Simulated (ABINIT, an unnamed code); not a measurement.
**TlCl (Fm-3m): one start, several treatments of the self-energy**

Wanted: the gap of TlCl (Fm-3m) under several approximations, with cost.

Program: ABINIT 10.8.3. Level of theory: LDA and many-body steps on it, plane waves. Results are calculated unless marked as measured.

## Step 1: The starting structure

The structure is cubic, space group Fm-3m (No. 225). The conventional cell has a = 6.439 Å, b = 6.439 Å, c = 6.439 Å, α = 90.00°, β = 90.00°, γ = 90.00°. Nearest to Tl lie 6 Cl at 3.22 Å. Cl has 6 Tl at 3.22 Å nearest. Farther neighbours and most contacts between anions are not listed.

As a file:

```cif
data_structure
_symmetry_space_group_name_H-M 'P 1'
_symmetry_Int_Tables_number 1
_cell_length_a 4.5531
_cell_length_b 4.5531
_cell_length_c 4.5531
_cell_angle_alpha 60.000
_cell_angle_beta 60.000
_cell_angle_gamma 60.000
_cell_volume 66.74
loop_
_atom_site_label
_atom_site_type_symbol
_atom_site_fract_x
_atom_site_fract_y
_atom_site_fract_z
_atom_site_occupancy
Tl1 Tl 0.00000 0.00000 0.00000 1
Cl2 Cl 0.50000 0.50000 0.50000 1
```

The cell and positions are those that the Materials Project relaxed with its own functionals (PBE, PBE+U or r2SCAN), kept fixed. This is not the form that TlCl usually takes at ambient conditions. Spin-orbit coupling is left out unless a step names it.

## Step 2: Empty states on the mesh, 4×4×4 mesh, 217 bands

This step: ABINIT 10.8.3; DFT, LDA, plane waves, norm-conserving pseudopotentials.

The sums over transitions need many empty states on a uniform mesh; this step solves for them.

The input, run.abi:

```
acell 3*1.0 Angstrom
rprim 
  0.000000000000 3.219550764400 3.219550764400
  3.219550764400 0.000000000000 3.219550764400
  3.219550764400 3.219550764400 0.000000000000
ntypat 2
znucl 81 17
natom 2
typat 1 2
xred 
  0.000000000000 0.000000000000 0.000000000000
  0.500000000000 0.500000000000 0.500000000000
pp_dirpath "pseudos"
pseudos "Tl.upf, Cl.upf"
ecut 27
ngkpt 4 4 4
nshiftk 1
shiftk 0 0 0
kptopt 1
chksymbreak 0
irdden 1
istwfk *1
nband 217
prtvol 0
optdriver 6
gwr_task "HDIAGO"
paral_kgb 0
occopt 1
indata_prefix "in"
outdata_prefix "out"
tmpdata_prefix "tmp"
```

On the command line:

```
$ OMP_NUM_THREADS=1 mpirun -n 4 abinit run.abi > log
```

Log:

```text
.Version 10.8.3 of ABINIT. v10.8.2 released Aug 2026.

 Symmetries : space group Fm -3 m (#225); Bravais cF (face-center cubic)
[... echo of the input left out ...]
== DATASET  1 ==================================================================
-   mpi_nproc: 4, omp_nthreads: 1 (-1 if OMP is not activated)

--- !DatasetInfo
iteration_state: {dtset: 1, }
dimensions: {natom: 2, nkpt: 8, mband: 217, nsppol: 1, nspinor: 1, nspden: 1, mpw: 3042, }
cutoff_energies: {ecut:  27.0, pawecutdg:  -1.0, }
[...]
Direct band gap semiconductor
 Fundamental gap:     2.175 (eV)
   VBM:     0.742 (eV) at k: [ 5.0000E-01,  0.0000E+00,  0.0000E+00]
   CBM:     2.917 (eV) at k: [ 5.0000E-01,  0.0000E+00,  0.0000E+00]
 Direct gap:         2.175 (eV) at k: [ 5.0000E-01,  0.0000E+00,  0.0000E+00]

== END DATASET(S) ==============================================================
================================================================================

 -outvars: echo values of variables after computation  --------
           etotal      0.0000000000E+00
            nband         217
             nkpt           8
          spgroup         225
 [... the other variables as echoed above ...]

 Calculation completed.
```

It took 84 s on 4 MPI ranks of Arm Neoverse N1, shared host; peak memory 2.2 GiB.

Numbers from this step:

```yaml
gap: 2.175 eV
k_of_the_valence_top: 0.5, 0, 0
k_of_the_conduction_bottom: 0.5, 0, 0
least_direct_gap: 2.175 eV
k_points_computed: 8
lowest_point_of_the_top_converged_band_above_the_valence_top: 112.7989 eV
```

On this mesh the gap is 2.175 eV.

The density comes from a self-consistent run that is not shown.

## Step 3: Screening, 4×4×4 mesh, 91 bands, screening to 141.5 eV

The RPA dielectric matrix is built and inverted for each q.

This step: RPA screening on LDA, plane waves, norm-conserving pseudopotentials.

run.abi, as its differences from that of step 2:

```diff
@@ -20,10 +20,11 @@
 chksymbreak 0
-irdden 1
 istwfk *1
-nband 217
-prtvol 0
-optdriver 6
-gwr_task "HDIAGO"
-paral_kgb 0
 occopt 1
+irdwfk 1
+optdriver 3
+nband 91
+ecuteps 5.2
+inclvkb 2
+awtr 1
+symchi 1
 indata_prefix "in"
```

Log:

```text
.Version 10.8.3 of ABINIT. v10.8.2 released Aug 2026.

 Symmetries : space group Fm -3 m (#225); Bravais cF (face-center cubic)
[... echo of the input left out ...]
== DATASET  1 ==================================================================
-   mpi_nproc: 4, omp_nthreads: 1 (-1 if OMP is not activated)

--- !DatasetInfo
iteration_state: {dtset: 1, }
dimensions: {natom: 2, nkpt: 8, mband: 91, nsppol: 1, nspinor: 1, nspden: 1, mpw: 3042, }
cutoff_energies: {ecut:  27.0, pawecutdg:  -1.0, }
electrons: {nelect:   2.00000000E+01, charge:   0.00000000E+00, occopt:   1.00000000E+00, tsmear:   1.00000000E-02, }

 SCREENING: Calculation of the susceptibility and dielectric matrices

 Based on a program developped by R.W. Godby, V. Olevano, G. Onida, and L. Reining.
 Incorporated in ABINIT by V. Olevano, G.-M. Rignanese, and M. Torrent.
.Using double precision arithmetic ; gwpc =  8

[... cell and pseudopotentials left out ...]
--------------------------------------------------------------------------------

 ==== K-mesh for the wavefunctions ====
 Number of points in the irreducible wedge :     8
[... list of points left out ...]
 Together with 48 symmetry operations and time-reversal symmetry
 yields    64 points in the full Brillouin Zone.

 ==== Q-mesh for the screening function ====
 Number of points in the irreducible wedge :     8
[... list of points left out ...]
 Together with 48 symmetry operations and time-reversal symmetry
 yields    64 points in the full Brillouin Zone.

 setmesh: FFT mesh size selected  =    30x   30x   30
          total number of points  =        27000

 vcoul_init : cutoff-mode = AUXILIARY_FUNCTION
 q-points for optical limit:   1
     1)      0.000010    0.000020    0.000030

- screening: taking advantage of time-reversal symmetry
- Maximum band index for partially occupied states nbvw = 10
- Remaining bands to be divided among processors   nbcw = 81
- Number of bands treated by each node ~20

 Number of electrons calculated from density =   20.0000; Expected =   20.0000
 average of density, n =  0.044404
 r_s =    1.7519
 omega_plasma =   20.3266 [eV]

 calculating chi0 at frequencies [eV] :
  1    0.000000E+00    0.000000E+00
  2    0.000000E+00    2.032658E+01

--------------------------------------------------------------------------------
  q-point number  1        q = ( 0.000000, 0.000000, 0.000000) [r.l.u.]
--------------------------------------------------------------------------------
[... chi0 elements left out ...]
 For q-point:  0.000010 0.000020 0.000030
  dielectric constant =   4.5159
  dielectric constant without local fields =   5.5423

  Average fulfillment of the sum rule on Im[epsilon] for q-point    1 :     79.62  [%]
[... wings left out ...]
  q-point number  2        q = ( 0.250000, 0.000000, 0.000000) [r.l.u.]
--------------------------------------------------------------------------------
[... chi0 elements left out ...]
  Average fulfillment of the sum rule on Im[epsilon] for q-point    2 :    107.48  [%]

 [... 6 further q-points ...]
```

The job ended after 57 s (4 MPI ranks; peak memory 0.8 GiB).

Numbers from this step:

```
ε∞ with local fields, on this mesh, along the program's q direction : 4.516
the same without local fields                                       : 5.542
plasma frequency                                                    : 20.33 eV
plane waves in the screening matrix                                 : 259
```

Local fields lower ε∞ by 19 %.

## Step 4: G0W0, Godby-Needs plasmon pole

The self-energy is evaluated for the states that the input lists, and the levels follow from it, in one-shot runs by the linearised quasiparticle equation.

This step: G0W0 on LDA, plane waves, norm-conserving pseudopotentials.

run.abi, as its differences from that of step 3:

```diff
@@ -23,8 +23,17 @@
 irdwfk 1
-optdriver 3
+optdriver 4
 nband 91
+gwcalctyp 0
+ecutsigx 27
+symsigma 1
+nkptgw 2
+kptgw 
+  0.5000000000 0.0000000000 0.0000000000
+  0.0000000000 0.0000000000 0.0000000000
+bdgw 
+  8 13
+  8 13
 ecuteps 5.2
-inclvkb 2
-awtr 1
-symchi 1
+irdscr 1
+ppmodel 1
 indata_prefix "in"
```

Log:

```text
.Version 10.8.3 of ABINIT. v10.8.2 released Aug 2026.

 Symmetries : space group Fm -3 m (#225); Bravais cF (face-center cubic)
[... echo of the input left out ...]
== DATASET  1 ==================================================================
-   mpi_nproc: 4, omp_nthreads: 1 (-1 if OMP is not activated)

--- !DatasetInfo
iteration_state: {dtset: 1, }
dimensions: {natom: 2, nkpt: 8, mband: 91, nsppol: 1, nspinor: 1, nspden: 1, mpw: 3042, }
cutoff_energies: {ecut:  27.0, pawecutdg:  -1.0, }
electrons: {nelect:   2.00000000E+01, charge:   0.00000000E+00, occopt:   1.00000000E+00, tsmear:   1.00000000E-02, }

 SIGMA: Calculation of the GW corrections

 Based on a program developped by R.W. Godby, V. Olevano, G. Onida, and L. Reining.
 Incorporated in ABINIT by V. Olevano, G.-M. Rignanese, and M. Torrent.
.Using double precision arithmetic ; gwpc =  8

[... cell and pseudopotentials left out ...]
--------------------------------------------------------------------------------

 ==== K-mesh for the wavefunctions ====
 Number of points in the irreducible wedge :     8
[... list of points left out ...]
 Together with 48 symmetry operations and time-reversal symmetry
 yields    64 points in the full Brillouin Zone.

 ==== Q-mesh for screening function ====
 Number of points in the irreducible wedge :     8
[... list of points left out ...]
 Together with 48 symmetry operations and time-reversal symmetry
 yields    64 points in the full Brillouin Zone.

 vcoul_init : cutoff-mode = AUXILIARY_FUNCTION
 q-points for optical limit:   1
     1)      0.000010    0.000020    0.000030
 setmesh: FFT mesh size selected  =    45x   45x   45
          total number of points  =        91125

 Number of electrons calculated from density =   20.0000; Expected =   20.0000
 average of density, n =  0.044404
 r_s =    1.7519
 omega_plasma =   20.3266 [eV]

 === KS Band Gaps ===
  >>>> For spin  1
   Minimum direct gap =   2.1755 [eV], located at k-point      :   0.5000  0.0000  0.0000
   Fundamental gap    =   2.1755 [eV], Top of valence bands at :   0.5000  0.0000  0.0000
                                       Bottom of conduction at :   0.5000  0.0000  0.0000
 SIGMA fundamental parameters:
 PLASMON POLE MODEL  1
 number of plane-waves for SigmaX                 2975
 number of plane-waves for SigmaC and W            259
 number of plane-waves for wavefunctions          2975
 number of bands                                    91
 number of independent spin polarizations            1
 number of spinorial components                      1
 number of k-points in IBZ                           8
 number of q-points in IBZ                           8
 number of symmetry operations                      48
 number of k-points in BZ                           64
 number of q-points in BZ                           64
 number of frequencies for dSigma/dE                 9
 frequency step for dSigma/dE [eV]                0.25
 number of omega for Sigma on real axis              0
 max omega for Sigma on real axis  [eV]           0.00
 zcut for avoiding poles [eV]                     0.10

 EPSILON^-1 parameters (SCR file):
 dimension of the eps^-1 matrix on file            259
 dimension of the eps^-1 matrix used               259
 number of plane-waves for wavefunctions          2975
 number of bands                                    91
 number of q-points in IBZ                           8
 number of frequencies                               2
 number of real frequencies                          1
 number of imag frequencies                          1

 matrix elements of self-energy operator (all in [eV])

 Perturbative Calculation

--- !SelfEnergy_ee
iteration_state: {dtset: 1, }
kpoint     : [   0.500,    0.000,    0.000, ]
spin       : 1
KS_gap     :    2.175
QP_gap     :    3.798
Delta_QP_KS:    1.622
data: !SigmaeeData |
     Band     E0 <VxcDFT>   SigX SigC(E0)      Z dSigC/dE  Sig(E)    E-E0       E
        8  -0.881 -13.991 -18.257   2.957   0.769  -0.300 -14.998  -1.008  -1.888
        9  -0.881 -13.991 -18.257   2.957   0.769  -0.300 -14.998  -1.008  -1.888
       10   0.742 -14.388 -17.213   1.525   0.789  -0.267 -15.414  -1.026  -0.285
       11   2.917  -8.435  -5.073  -2.644   0.831  -0.204  -7.839   0.596   3.513
       12   5.337  -9.489  -5.756  -2.769   0.825  -0.212  -8.694   0.795   6.132
       13   5.337  -9.489  -5.756  -2.769   0.825  -0.212  -8.694   0.795   6.132

--- !SelfEnergy_ee
iteration_state: {dtset: 1, }
kpoint     : [   0.000,    0.000,    0.000, ]
spin       : 1
KS_gap     :    8.549
QP_gap     :   10.493
Delta_QP_KS:    1.944
data: !SigmaeeData |
     Band     E0 <VxcDFT>   SigX SigC(E0)      Z dSigC/dE  Sig(E)    E-E0       E
[...]
11   7.496 -10.428  -6.253  -3.119   0.806  -0.240  -9.576   0.852   8.348
       12   7.496 -10.428  -6.253  -3.119   0.806  -0.240  -9.576   0.852   8.348
       13   7.496 -10.428  -6.253  -3.119   0.806  -0.240  -9.576   0.852   8.348

== END DATASET(S) ==============================================================
================================================================================

 -outvars: echo values of variables after computation  --------
           etotal      0.0000000000E+00
            nband          91
             nkpt           8
          spgroup         225
 [... the other variables as echoed above ...]

 Calculation completed.
```

The job ended after 23 s (4 MPI ranks; peak memory 0.85 GiB).

This step gave:

| Property | Result |
| --- | --- |
| G0W0 gap on the points computed | 3.798 eV |
| starting gap on the mesh | 2.175 eV |
| k of the valence top | 0.5, 0, 0 |
| k of the conduction bottom | 0.5, 0, 0 |
| Z at the valence top | 0.789 |
| Z at the conduction bottom | 0.831 |
| least direct G0W0 gap on the computed points | 3.798 eV |

The gap on the mesh goes from 2.18 eV to 3.80 eV, a correction of +1.62 eV.

## Step 5: G0W0, Hybertsen-Louie plasmon pole

run.abi, as its differences from that of step 4:

```diff
@@ -37,3 +37,3 @@
 irdscr 1
-ppmodel 1
+ppmodel 2
 indata_prefix "in"
```

Log:

```text
.Version 10.8.3 of ABINIT. v10.8.2 released Aug 2026.

 Symmetries : space group Fm -3 m (#225); Bravais cF (face-center cubic)
[... echo of the input left out ...]
== DATASET  1 ==================================================================
-   mpi_nproc: 4, omp_nthreads: 1 (-1 if OMP is not activated)

--- !DatasetInfo
iteration_state: {dtset: 1, }
dimensions: {natom: 2, nkpt: 8, mband: 91, nsppol: 1, nspinor: 1, nspden: 1, mpw: 3042, }
cutoff_energies: {ecut:  27.0, pawecutdg:  -1.0, }
electrons: {nelect:   2.00000000E+01, charge:   0.00000000E+00, occopt:   1.00000000E+00, tsmear:   1.00000000E-02, }

 SIGMA: Calculation of the GW corrections

 Based on a program developped by R.W. Godby, V. Olevano, G. Onida, and L. Reining.
 Incorporated in ABINIT by V. Olevano, G.-M. Rignanese, and M. Torrent.
.Using double precision arithmetic ; gwpc =  8

[... cell and pseudopotentials left out ...]
--------------------------------------------------------------------------------

 ==== K-mesh for the wavefunctions ====
 Number of points in the irreducible wedge :     8
[... list of points left out ...]
 Together with 48 symmetry operations and time-reversal symmetry
 yields    64 points in the full Brillouin Zone.

 ==== Q-mesh for screening function ====
 Number of points in the irreducible wedge :     8
[... list of points left out ...]
 Together with 48 symmetry operations and time-reversal symmetry
 yields    64 points in the full Brillouin Zone.

 vcoul_init : cutoff-mode = AUXILIARY_FUNCTION
 q-points for optical limit:   1
     1)      0.000010    0.000020    0.000030
 setmesh: FFT mesh size selected  =    45x   45x   45
          total number of points  =        91125

 Number of electrons calculated from density =   20.0000; Expected =   20.0000
[...]
number of omega for Sigma on real axis              0
 max omega for Sigma on real axis  [eV]           0.00
 zcut for avoiding poles [eV]                     0.10

 EPSILON^-1 parameters (SCR file):
 dimension of the eps^-1 matrix on file            259
 dimension of the eps^-1 matrix used               259
 number of plane-waves for wavefunctions          2975
 number of bands                                    91
 number of q-points in IBZ                           8
 number of frequencies                               2
 number of real frequencies                          1
 number of imag frequencies                          1

 matrix elements of self-energy operator (all in [eV])

 Perturbative Calculation

--- !SelfEnergy_ee
iteration_state: {dtset: 1, }
kpoint     : [   0.500,    0.000,    0.000, ]
spin       : 1
KS_gap     :    2.175
QP_gap     :    3.847
Delta_QP_KS:    1.671
data: !SigmaeeData |
     Band     E0 <VxcDFT>   SigX SigC(E0)      Z dSigC/dE  Sig(E)    E-E0       E
        8  -0.881 -13.991 -18.257   2.619   0.822  -0.216 -15.346  -1.355  -2.235
        9  -0.881 -13.991 -18.257   2.619   0.822  -0.216 -15.346  -1.355  -2.235
       10   0.742 -14.388 -17.213   1.322   0.833  -0.200 -15.640  -1.252  -0.511
[...]
--- !SelfEnergy_ee
iteration_state: {dtset: 1, }
kpoint     : [   0.000,    0.000,    0.000, ]
spin       : 1
KS_gap     :    8.549
QP_gap     :   10.755
Delta_QP_KS:    2.206
data: !SigmaeeData |
     Band     E0 <VxcDFT>   SigX SigC(E0)      Z dSigC/dE  Sig(E)    E-E0       E
[...]
12   7.496 -10.428  -6.253  -3.300   0.849  -0.178  -9.686   0.743   8.239
       13   7.496 -10.428  -6.253  -3.300   0.849  -0.178  -9.686   0.743   8.239

== END DATASET(S) ==============================================================
================================================================================

 -outvars: echo values of variables after computation  --------
           etotal      0.0000000000E+00
            nband          91
             nkpt           8
          spgroup         225
 [... the other variables as echoed above ...]

 Calculation completed.
```

Elapsed: 22 s, on 4 MPI ranks; peak memory 0.83 GiB.

This step gave:

- G0W0 gap on the points computed: 3.847 eV
- starting gap on the mesh: 2.175 eV
- k of the valence top: 0.5, 0, 0
- k of the conduction bottom: 0.5, 0, 0
- Z at the valence top: 0.833
- Z at the conduction bottom: 0.864
- least direct G0W0 gap on the computed points: 3.847 eV

Against G0W0 in ABINIT (4×4×4 mesh, 91 bands, screening to 141.5 eV, Godby-Needs plasmon pole), the gap moves by +0.049 eV.

## Step 6: G0W0, Engel-Farid plasmon pole

run.abi, as its differences from that of step 5:

```diff
@@ -37,3 +37,3 @@
 irdscr 1
-ppmodel 2
+ppmodel 4
 indata_prefix "in"
```

Log:

```text
.Version 10.8.3 of ABINIT. v10.8.2 released Aug 2026.

 Symmetries : space group Fm -3 m (#225); Bravais cF (face-center cubic)
[... echo of the input left out ...]
== DATASET  1 ==================================================================
-   mpi_nproc: 4, omp_nthreads: 1 (-1 if OMP is not activated)

--- !DatasetInfo
iteration_state: {dtset: 1, }
dimensions: {natom: 2, nkpt: 8, mband: 91, nsppol: 1, nspinor: 1, nspden: 1, mpw: 3042, }
cutoff_energies: {ecut:  27.0, pawecutdg:  -1.0, }
[...]
Band     E0 <VxcDFT>   SigX SigC(E0)      Z dSigC/dE  Sig(E)    E-E0       E
[...]
12   7.496 -10.428  -6.253  -3.197   0.813  -0.230  -9.633   0.795   8.292
       13   7.496 -10.428  -6.253  -3.197   0.813  -0.230  -9.633   0.795   8.292

== END DATASET(S) ==============================================================
================================================================================

 -outvars: echo values of variables after computation  --------
           etotal      0.0000000000E+00
            nband          91
             nkpt           8
          spgroup         225
 [... the other variables as echoed above ...]

 Calculation completed.
```

It took 12 s on 4 MPI ranks; peak memory 0.81 GiB.

Numbers from this step:

| Property | Result |
| --- | --- |
| G0W0 gap on the points computed | 3.883 eV |
| starting gap on the mesh | 2.175 eV |
| k of the valence top | 0.5, 0, 0 |
| k of the conduction bottom | 0.5, 0, 0 |
| least direct G0W0 gap on the computed points | 3.883 eV |

Against G0W0 in ABINIT (4×4×4 mesh, 91 bands, screening to 141.5 eV, Godby-Needs plasmon pole), the gap moves by +0.085 eV.

(Part 1 of 2 ends here.)

[Paths, hosts, dates, memory and timing lines, banners, echoed tables and standing remarks are left out of the program output.]

[Logs are printed without paths, hosts, clocks, repeated set-up lines and the standing remarks that a program may print on its own settings, such as how far it seeks lower states.]

[Runs of the session that timed out or met a known fault of the program may be left out.]

[Hosts, paths, dates, database ids (printed as entryN), source tags and the programs' standing remarks are cut or masked in the printed files.]

[G0W0 gaps are taken among the corrected bands and points alone; a level outside them can change the order at an edge.]

[Where the unnamed code stands beside ABINIT at settings called matched, ABINIT's density can come from a denser mesh and the files from another edition; pairs whose starting gaps differed by over 0.03 eV were left out, so agreement reads better than it is.]
